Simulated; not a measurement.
# The (110) face of fcc Pd (8-atom slab): surface electronic structure, part 4 of 4

Aim: the bands that angle-resolved photoemission would see on the (110) face of fcc Pd (8-atom slab), and the vacuum level.

DFT, PBE, plane-wave PAW, default files, scalar-relativistic (the session's first sound run).

So far, work function, upper face (eV): step 3 (relaxing the atoms, PBE) 4.77; step 4 (layer-resolved bands, DOS and potential, PBE) 4.77; step 5 (with spin–orbit coupling, PBE spin-orbit) 4.76.

### 6. Before relaxation

This step: DFT, PBE, plane-wave PAW, default files, scalar-relativistic.

The unrelaxed cell shows how much of the result comes from relaxation.

The input, input.yaml:

```yaml
crystal:
  lattice:
    - [3.893, 0.0, 0.0]
    - [0.0, 2.7527666992, 0.0]
    - [0.0, 0.0, 23.6346834471]
  atoms:
    - { symbol: Pd, position: [1.0, 0.0, 0.7038251] }
    - { symbol: Pd, position: [0.5, 0.5, 0.645589357] }
    - { symbol: Pd, position: [1.0, 0.0, 0.587353614] }
    - { symbol: Pd, position: [0.5, 0.5, 0.529117871] }
    - { symbol: Pd, position: [1.0, 0.0, 0.470882129] }
    - { symbol: Pd, position: [0.5, 0.5, 0.412646386] }
    - { symbol: Pd, position: [1.0, 0.0, 0.354410643] }
    - { symbol: Pd, position: [0.5, 0.5, 0.2961749] }
kpoints:
  mp_grid: { grid: [10, 14, 1] }
scf:
  occupations: { method: fermi_dirac, width: 0.05 }
  n_extra_bands: 9
hamiltonian:
  xc: pbe
  pseudopotentials: { kind: paw }
output:
  forces: true
  write_potential: true
  volumetric_format: []
  dos:
    projected: true
    de: 0.05
    e_range: [-30, 12]
    method: { smearing: { sigma: 0.15, scheme: gaussian } }
  eigenstates:
    kpoints:
      - [0.5, 0.0, 0.0]
      - [0.45, 0.0, 0.0]
      - [0.4, 0.0, 0.0]
      - [0.35, 0.0, 0.0]
      - [0.3, 0.0, 0.0]
      - [0.25, 0.0, 0.0]
      # [... 40 more points ...]
      - [0.5, 0.07142857, 0.0]
      - [0.5, 0.03571429, 0.0]
    e_range: [-8.0, 4.0]
    unfold:
      supercell_matrix: [[1, 0, 0], [0, 1, 0], [0, 0, 1]]
      layers:
        axis: 3
        edges: [0.126932, 0.383529, 0.412645, 0.587355, 0.61647, 0.873067]
```

Started as:

```console
dft run input.yaml --threads 8 --pin off --max-ram 20480MiB --backend cpu --events-out ev --progress --plain --runs-dir out
```

Numbers of over 12 decimals in the logs are rounded to 6 here.

What it wrote:

```text
[...]
Crystal: 8 atoms, lattice volume = 253.282 Å³
Basis set: ecut = 420 eV, 4959 PW (Γ), exchange–correlation on 54×40×320 points (8 copies of the dense FFT grid, shifted against one another)
Bands: 81, of which v1, the nominal top of the filled ones, is band 72 counted from 1 (71 counted from 0)
Symmetry: 8 space group operations
[...]
k-points: 48 of 140
[...]
SCF iter   1: F=—  HF=-55780.678829 eV  |F-HF|=—  |Δ(HF+E_count)|=         —  Δρ=1.39e-2  dr2=4.18e0  ethr=1.77e-3  ⟨swp⟩=6.7  Hψ=14613  notcnv=0  defer=15
[...]
SCF iter  10: F=-55780.625607 eV  HF=-55780.625607 eV  |F-HF|=1.26e-8  |Δ(HF+E_count)|=   2.42e-7  Δρ=3.89e-6  dr2=7.20e-8  ethr=6.94e-11  ⟨swp⟩=16.4  Hψ=31221  notcnv=0
SCF 1 converged in 10 iterations: F = -55780.625607 eV  dr2 = 7.20e-8
[...]
SCF converged after 10 iterations
Free energy (F): -55780.625607 eV
[...]
Internal energy: -55780.464545 eV  (E = F + TS)
E sigma→0 (E₀):  -55780.545076 eV
Entropy (-TS):   -0.161062 eV (-20.133 meV/atom)
Fermi energy:    6.691124 eV
[...]
--- Forces (eV/Å), atoms counted from 1 ---
  atom   1  Pd     0.00000000     0.00000000    -0.16381229
  atom   2  Pd     0.00000000     0.00000000     0.57293569
  atom   3  Pd    -0.00000000     0.00000000     0.09695042
  atom   4  Pd     0.00000000     0.00000000    -0.08607183
  atom   5  Pd     0.00000000     0.00000000     0.08607183
  atom   6  Pd    -0.00000000     0.00000000    -0.09695042
  atom   7  Pd     0.00000000     0.00000000    -0.57293569
  atom   8  Pd     0.00000000     0.00000000     0.16381229
  max |Σ_I F_I| component: 2.78e-17 eV/Å
--- Band table (eV; the first three rows and the last of 48) ---
  k-point 0: bands = [... 68 lower, 6.1171, 6.3260, 6.4483, 6.5816, 6.6385, 6.8053, 6.8817, 6.9510, ... 5 higher]
  k-point 1: bands = [... 68 lower, 6.1772, 6.2503, 6.4768, 6.5025, 6.5472, 6.7851, 6.9167, 6.9450, ... 5 higher]
  k-point 2: bands = [... 68 lower, 6.1137, 6.1605, 6.3733, 6.3793, 6.4975, 6.8315, 6.9581, 7.0987, ... 5 higher]
  k-point 47: bands = [... 68 lower, 6.7426, 6.7426, 6.8705, 6.8705, 8.5545, 8.5545, 10.2920, 10.2920, ... 5 higher]
```

Run time: 15 s. Hardware: 8 threads of Arm Neoverse V2, shared host; peak memory 1.5 GiB; 1.9 min of CPU time.

Numbers from this step:

| Property | Result |
| --- | --- |
| free energy | -55780.6256 eV |
| energy at zero smearing | -55780.5451 eV |
| smearing term TS | 0.1611 eV |
| Fermi energy | 6.691 eV |
| DOS at the Fermi level | 19.37 states/eV/cell |
| work function, upper face | 4.736 eV |
| work function, lower face | 4.736 eV |

A(k,E), total over k along the path and E. Zero: Fermi level.

Ten even steps from '0' (0.0 eV⁻¹) to '9' (15.1 eV⁻¹), each cell a mean:
```
000000000000001321000001010100
000000000000001111211000101100
011110011000011000001220110110
200000000000010000000001111112
210000000010010000000000110212
344333333333544544555420012123
985555554446778775456685333479
356545545676665555542236544563
445677677667544444334544534534
655534554565432234532233577666
456675455553212224654434667654
877777665432333344366578776788
433445555444333322346766677644
222112344443344433234555554322
332233333454432333344344333323
333433233345554456632211223443
443222221112234432122221000123
001110001010000000000000000000
000000000000000000000000000000
000010001000000000000000000000
000000000000000000000000000000
000000000000000000000000000000
```
Columns: k along the path (Å⁻¹) from 0 to 3.90; rows upwards: E (eV) from -7.7 to 2.86.

Peaks of A(k,E) at the labelled points: for each region the eleven nearest the zero at most, each over 6 % of that point's highest, and the highest may be left out; weight and spread sum the levels within three half widths or 0.3 eV, so near peaks share levels. Peaks of the spectral function, the first 40 of 128 rows:

```
point  weight on  E (eV)  A (1/eV)  weight near the peak  rms spread of levels (eV)
    X      total   -2.76     19.18                     8                      0.102
    X      total   -2.42      13.1                     4                      0.051
    X      total   -2.36      12.9                     4                      0.051
    X      total   -1.82     16.99                     6                      0.143
    X      total   -1.52     10.42                     6                      0.222
    X      total   -1.26     10.26                     6                      0.198
    X      total   -1.04     9.881                     4                      0.116
    X      total    -0.5     10.91                     6                      0.114
    X      total   -0.26     19.35                    10                      0.153
    X      total    0.58     8.726                     2                          0
    X      total    1.24     8.172                     2                          0
    X        top   -2.78     3.363                 1.475                      0.108
    X        top   -2.42     3.677                 1.121                      0.051
    X        top   -1.82     4.858                 1.789                      0.145
    X        top   -1.52     3.281                 1.918                      0.221
    X        top   -1.26     3.321                 1.857                      0.193
    X        top   -1.04     2.704                 1.212                      0.115
    X        top    -0.5     2.045                 1.256                      0.103
    X        top   -0.26     4.721                 2.483                      0.144
    X        top   -0.06     5.176                 2.868                      0.131
    X        top    0.58     2.302                 0.522                          0
    X        top    1.24     2.425                 0.596                          0
    X     middle   -2.88     8.227                 3.729                      0.091
    X     middle   -2.76     9.195                 3.729                      0.091
    X     middle   -2.42     4.121                 1.173                      0.051
    X     middle   -1.82     6.052                 2.021                      0.137
    X     middle   -1.52     3.088                 1.646                      0.217
    X     middle   -1.26     2.529                 1.658                      0.207
    X     middle   -1.04     3.118                 1.078                      0.114
    X     middle   -0.52     4.891                 2.718                      0.119
    X     middle   -0.26     8.198                  3.93                      0.148
    X     middle    0.58     3.335                 0.779                          0
    X     middle    1.24     2.351                  0.57                          0
    Γ      total   -1.84     13.24                     4                      0.048
    Γ      total    -1.4     10.89                     5                      0.127
    Γ      total   -1.14     10.54                     6                       0.16
    Γ      total   -0.98     11.19                     6                      0.154
    Γ      total   -0.78     10.32                     5                      0.152
    Γ      total   -0.58     6.868                     4                      0.172
    Γ      total   -0.34     7.294                     5                      0.187
```

This run's widths, added to any smearing of the DOS itself: Gaussian 0.2 eV, Lorentzian 0.2 eV plus 0.05 an eV of depth. Intensity against binding energy, zero at the Fermi level; values in % of the maximum within 13 eV:

```
binding energy (eV)  21.2 eV  150 eV  1486.7 eV  2984.3 eV  5950 eV
               -1.0     3.38    3.43       3.35       3.34     3.34
               -0.5     7.42    7.52       7.34       7.33     7.32
                0.0     58.7    59.1       58.3       58.2     58.1
                0.5     94.9    98.1       92.8       92.4     92.2
                1.0     91.1    94.0       89.1       88.8     88.6
                1.5     91.7    94.6       89.8       89.4     89.3
                2.0     86.1    87.9       85.0       84.7     84.7
                2.5     98.9    98.5       99.1       99.2     99.2
                3.0     83.3    82.7       83.6       83.6     83.6
                3.5     69.3    68.2       70.0       70.1     70.1
                4.0     63.1    60.2       64.9       65.2     65.5
                4.5     58.8    54.4       61.7       62.2     62.7
                5.0     32.1    29.2       34.2       34.6     35.1
                5.5     10.2    9.46       10.8       11.0     11.3
                6.0     4.42    4.20       4.63       4.75     4.94
                6.5     2.56    2.46       2.67       2.74     2.86
                7.0     1.71    1.64       1.77       1.80     1.85
                7.5     1.25    1.20       1.28       1.30     1.32
                8.0    0.966   0.932      0.990      0.999     1.01
                8.5    0.774   0.749      0.792      0.798    0.805
```

The planar mean, electrostatic potential oscillates, so the rows of the table below give means over windows of 1.33 Å about each position, cut where the curve ends. Its maxima inside the range that stand out by 2 % of the span (Å: eV): 7.7: -6.59, 9.0: -6.98, 10.5: -7.02, 11.8: -6.95, 13.1: -7.02, 14.6: -6.98, 16.0: -6.59. Its minima: 7.1: -9.75, 8.4: -10.3, 9.7: -10.5, 11.1: -10.4, 12.6: -10.4, 13.9: -10.5, 15.2: -10.3, 16.5: -9.75.

From the Fermi level. The planar mean, electrostatic potential by z; means over each step:

z (Å), planar mean, electrostatic potential (eV) and a bar from the least value:
```
     0.67        4.7 ##############################
     2.00        4.7 ##############################
     3.33        4.7 ##############################
     4.66        4.6 ##############################
     5.99        1.1 ######################
     7.32       -8.0 ##
     8.64       -8.6 
     9.98       -8.7 
    11.30       -8.7 
    12.64       -8.7 
    13.96       -8.7 
    15.30       -8.5 
    16.62       -7.3 ###
    17.95        3.1 ##########################
    19.29        4.7 ##############################
    20.62        4.7 ##############################
    21.95        4.7 ##############################
    23.27        4.7 ##############################
```

Spectra as before, but with a recipe of its own (widths, and in some runs the light), which changes peak heights and what is resolved: Gaussian 0.2 eV, Lorentzian 0.2 eV plus 0.05 times the binding energy, linear light, analyser at 54.7°, emission 60° from the normal, Fermi edge at 300 K; some photon energies differ too.

Levels are drawn here with a half width of 0.08 eV, so heights of A(k,E) don't compare between steps with other widths.

The two runs compared:

```
                               quantity  this run  base run  difference
         work function, upper face (eV)     4.736    4.7698     -0.0338
         work function, lower face (eV)     4.736    4.7698     -0.0338
DOS at the Fermi level (states/eV/cell)    19.373    19.350      0.0232
```

The two runs differ clearly in the work function, upper face: 4.74 eV against 4.77 eV.

### 7. Constant-energy maps

Analysers record intensity over the zone at fixed energy, so the same weights are taken on a square grid of wave vectors.

The input, input.yaml:

```yaml
crystal:
  lattice:
    - [3.893, 0.0, 0.0]
    - [0.0, 2.7527666992, 0.0]
    - [0.0, 0.0, 23.6346834471]
  atoms:
    - { symbol: Pd, position: [1.0, 0.0, 0.7058062962] }
    - { symbol: Pd, position: [0.5, 0.5, 0.6505229055] }
    - { symbol: Pd, position: [1.0, 0.0, 0.5894327341] }
    - { symbol: Pd, position: [0.5, 0.5, 0.529117871] }
    - { symbol: Pd, position: [1.0, 0.0, 0.470882129] }
    - { symbol: Pd, position: [0.5, 0.5, 0.4105672659] }
    - { symbol: Pd, position: [1.0, 0.0, 0.3494770945] }
    - { symbol: Pd, position: [0.5, 0.5, 0.2941937038] }
kpoints:
  mp_grid: { grid: [10, 14, 1] }
scf:
  occupations: { method: fermi_dirac, width: 0.05 }
  n_extra_bands: 9
hamiltonian:
  xc: pbe
  pseudopotentials: { kind: paw }
output:
  forces: true
  write_potential: true
  volumetric_format: []
  eigenstates:
    kpoints:
      - [0.1232799, 0.3800653, 0.0]
      - [0.2328699, 0.3800653, 0.0]
      - [0.3424599, 0.3800653, 0.0]
      - [0.4520499, 0.3800653, 0.0]
      - [-0.4383601, 0.3800653, 0.0]
      - [-0.32877, 0.3800653, 0.0]
      # [... 73 more points ...]
      - [-0.10959, 0.0, 0.0]
      - [0.0, 0.0, 0.0]
    e_range: [-3.0, 1.5]
    unfold:
      supercell_matrix: [[1, 0, 0], [0, 1, 0], [0, 0, 1]]
      layers:
        axis: 3
        edges: [0.124951, 0.380023, 0.41417, 0.58583, 0.619977, 0.875049]
```

What it wrote:

```text
[...]
Crystal: 8 atoms, lattice volume = 253.282 Å³
Basis set: ecut = 420 eV, 4959 PW (Γ), exchange–correlation on 54×40×320 points (8 copies of the dense FFT grid, shifted against one another)
Bands: 81, of which v1, the nominal top of the filled ones, is band 72 counted from 1 (71 counted from 0)
Symmetry: 8 space group operations
[...]
k-points: 48 of 140
[...]
SCF iter   1: F=—  HF=-55780.734265 eV  |F-HF|=—  |Δ(HF+E_count)|=         —  Δρ=1.35e-2  dr2=3.98e0  ethr=1.77e-3  ⟨swp⟩=6.7  Hψ=14623  notcnv=0  defer=10
[...]
SCF iter  11: F=-55780.687446 eV  HF=-55780.687446 eV  |F-HF|=1.99e-8  |Δ(HF+E_count)|=   4.18e-8  Δρ=3.58e-6  dr2=6.46e-8  ethr=6.94e-11  ⟨swp⟩=10.0  Hψ=25757  notcnv=0
SCF 1 converged in 11 iterations: F = -55780.687446 eV  dr2 = 6.46e-8
[...]
SCF converged after 11 iterations
Free energy (F): -55780.687446 eV
[...]
Internal energy: -55780.525755 eV  (E = F + TS)
E sigma→0 (E₀):  -55780.606601 eV
Entropy (-TS):   -0.161691 eV (-20.211 meV/atom)
Fermi energy:    6.663778 eV
[...]
--- Forces (eV/Å), atoms counted from 1 ---
  atom   1  Pd     0.00000000     0.00000000    -0.00189734
  atom   2  Pd     0.00000000     0.00000000     0.01768230
  atom   3  Pd    -0.00000000     0.00000000    -0.01722467
  atom   4  Pd     0.00000000     0.00000000     0.15371755
  atom   5  Pd     0.00000000     0.00000000    -0.15371755
  atom   6  Pd    -0.00000000     0.00000000     0.01722467
  atom   7  Pd     0.00000000     0.00000000    -0.01768230
  atom   8  Pd     0.00000000     0.00000000     0.00189734
  max |Σ_I F_I| component: 9.54e-18 eV/Å
--- Band table (eV; the first three rows and the last of 48) ---
  k-point 0: bands = [... 68 lower, 6.0742, 6.2865, 6.4663, 6.5405, 6.5962, 6.7955, 6.8571, 6.9162, ... 5 higher]
  k-point 1: bands = [... 68 lower, 6.1233, 6.2268, 6.4237, 6.4675, 6.5778, 6.7369, 6.8992, 6.9149, ... 5 higher]
  k-point 2: bands = [... 68 lower, 6.0703, 6.1256, 6.3639, 6.3655, 6.4242, 6.8163, 6.9360, 7.0626, ... 5 higher]
  k-point 47: bands = [... 68 lower, 6.7144, 6.7144, 6.8096, 6.8096, 8.5892, 8.5892, 10.2297, 10.2297, ... 5 higher]
```

It took 20 s on 8 threads; peak memory 1.5 GiB; 2.5 min of CPU time.

Numbers from this step:

```
free energy               : -55780.6874 eV
energy at zero smearing   : -55780.6066 eV
smearing term TS          : 0.1617 eV
Fermi energy              : 6.664 eV
work function, upper face : 4.770 eV
work function, lower face : 4.770 eV
```

A(k, E = +0.00 eV), top over kx and ky. Zero: Fermi level; centre [0, 0, 0]; axes [1, 0, 0], [0, 1, 0].

Ten even steps from '_' (0.31 eV⁻¹) to '@' (5.39 eV⁻¹):
```
==--::....--==========--....::--==
--++##@@@@##====**====##@@@@##++--
--==##@@@@##====**====##@@@@##==--
====::....--==========--....::====
++==________==++--++==________==++
==--____....==--::--==....____--==
::--::____..--..__..--..____::--::
--++========++--::--++========++--
--++**####**++::::::++**####**++--
--++========++--::--++========++--
::--::____..--..__..--..____::--::
==--____....==--::--==....____--==
++==________==++--++==________==++
====::....--==========--....::====
--==##@@@@##====**====##@@@@##==--
--++##@@@@##====**====##@@@@##++--
==--::....--==========--....::--==
```
Columns: kx (Å⁻¹) from -1.42 to 1.42; rows upwards: ky (Å⁻¹) from -1.42 to 1.42.

A(k, E = -0.50 eV), top over kx and ky. Zero: Fermi level; centre [0, 0, 0]; axes [1, 0, 0], [0, 1, 0].

Ten even steps from '_' (1.21 eV⁻¹) to '@' (4.33 eV⁻¹):
```
::==..++++..--::++::--..++++..==::
::--..----::--..%%..--::----..--::
::--..----..--..##..--..----..--::
::--..==--..::--**--::..--==..--::
**%%--....::@@++##++@@::....--%%**
@@..--::__==..@@##@@..==__::--..@@
==::::====..::++==++::..====::::==
==..__==--__..++++++..__--==__..==
++==..====..--==..==--..====..==++
==..__==--__..++++++..__--==__..==
==::::====..::++==++::..====::::==
@@..--::__==..@@##@@..==__::--..@@
**%%--....::@@++##++@@::....--%%**
::--..==--..::--**--::..--==..--::
::--..----..--..##..--..----..--::
::--..----::--..%%..--::----..--::
::==..++++..--::++::--..++++..==::
```
Columns: kx (Å⁻¹) from -1.42 to 1.42; rows upwards: ky (Å⁻¹) from -1.42 to 1.42.

Levels are drawn here with a half width of 0.08 eV, so heights of A(k,E) don't compare between steps with other widths.

In the map at +0.00 eV the intensity peaks 1.38 Å⁻¹ from the map's centre (the map runs past the first zone), and 74 % of the points pass 30 % of that peak; the grid step of 0.18 Å⁻¹ is coarse against sharp contours.

### 8. Outcome

```yaml
work_function: 4.77 eV
pd_4d_centre_of_the_filled_part_above_minus_10_ev_from_the_plotted_curve_middle: -2.42 eV
pd_4d_centre_of_the_filled_part_above_minus_10_ev_from_the_plotted_curve_layer_1: -1.84 eV
pd_4d_centre_of_the_filled_part_above_minus_10_ev_from_the_plotted_curve_layer_3: -2.44 eV
```

**Reading.** The Fermi level of the (110) face of fcc Pd (8-atom slab) lies 4.77 eV below the vacuum. Only the strongest levels a point were stored, too few to count surface states. With spin-orbit coupling on, the work function stays within 0.02 eV. With the starting positions, the work function moves from 4.77 to 4.74 eV. Small or evenly spaced maxima in the DOS and spectra can be ripples of the k-mesh or the slab's few quantum-well levels. The slab's own atoms span 9.7 Å, so bulk bands appear as a few quantum-well levels, and states of the two faces can mix.

[Logs are printed without paths, hosts, clocks, repeated set-up lines and the standing remarks that a program may print on its own settings, such as how far it seeks lower states.]

[Hosts, paths, dates, database ids (printed as entryN), source tags and the programs' standing remarks are cut or masked in the printed files.]

[Maps of the electrostatic potential energy from the program leave out the sawtooth potential of an applied field or a dipole correction, so their vacuum need not be flat; work functions include it.]
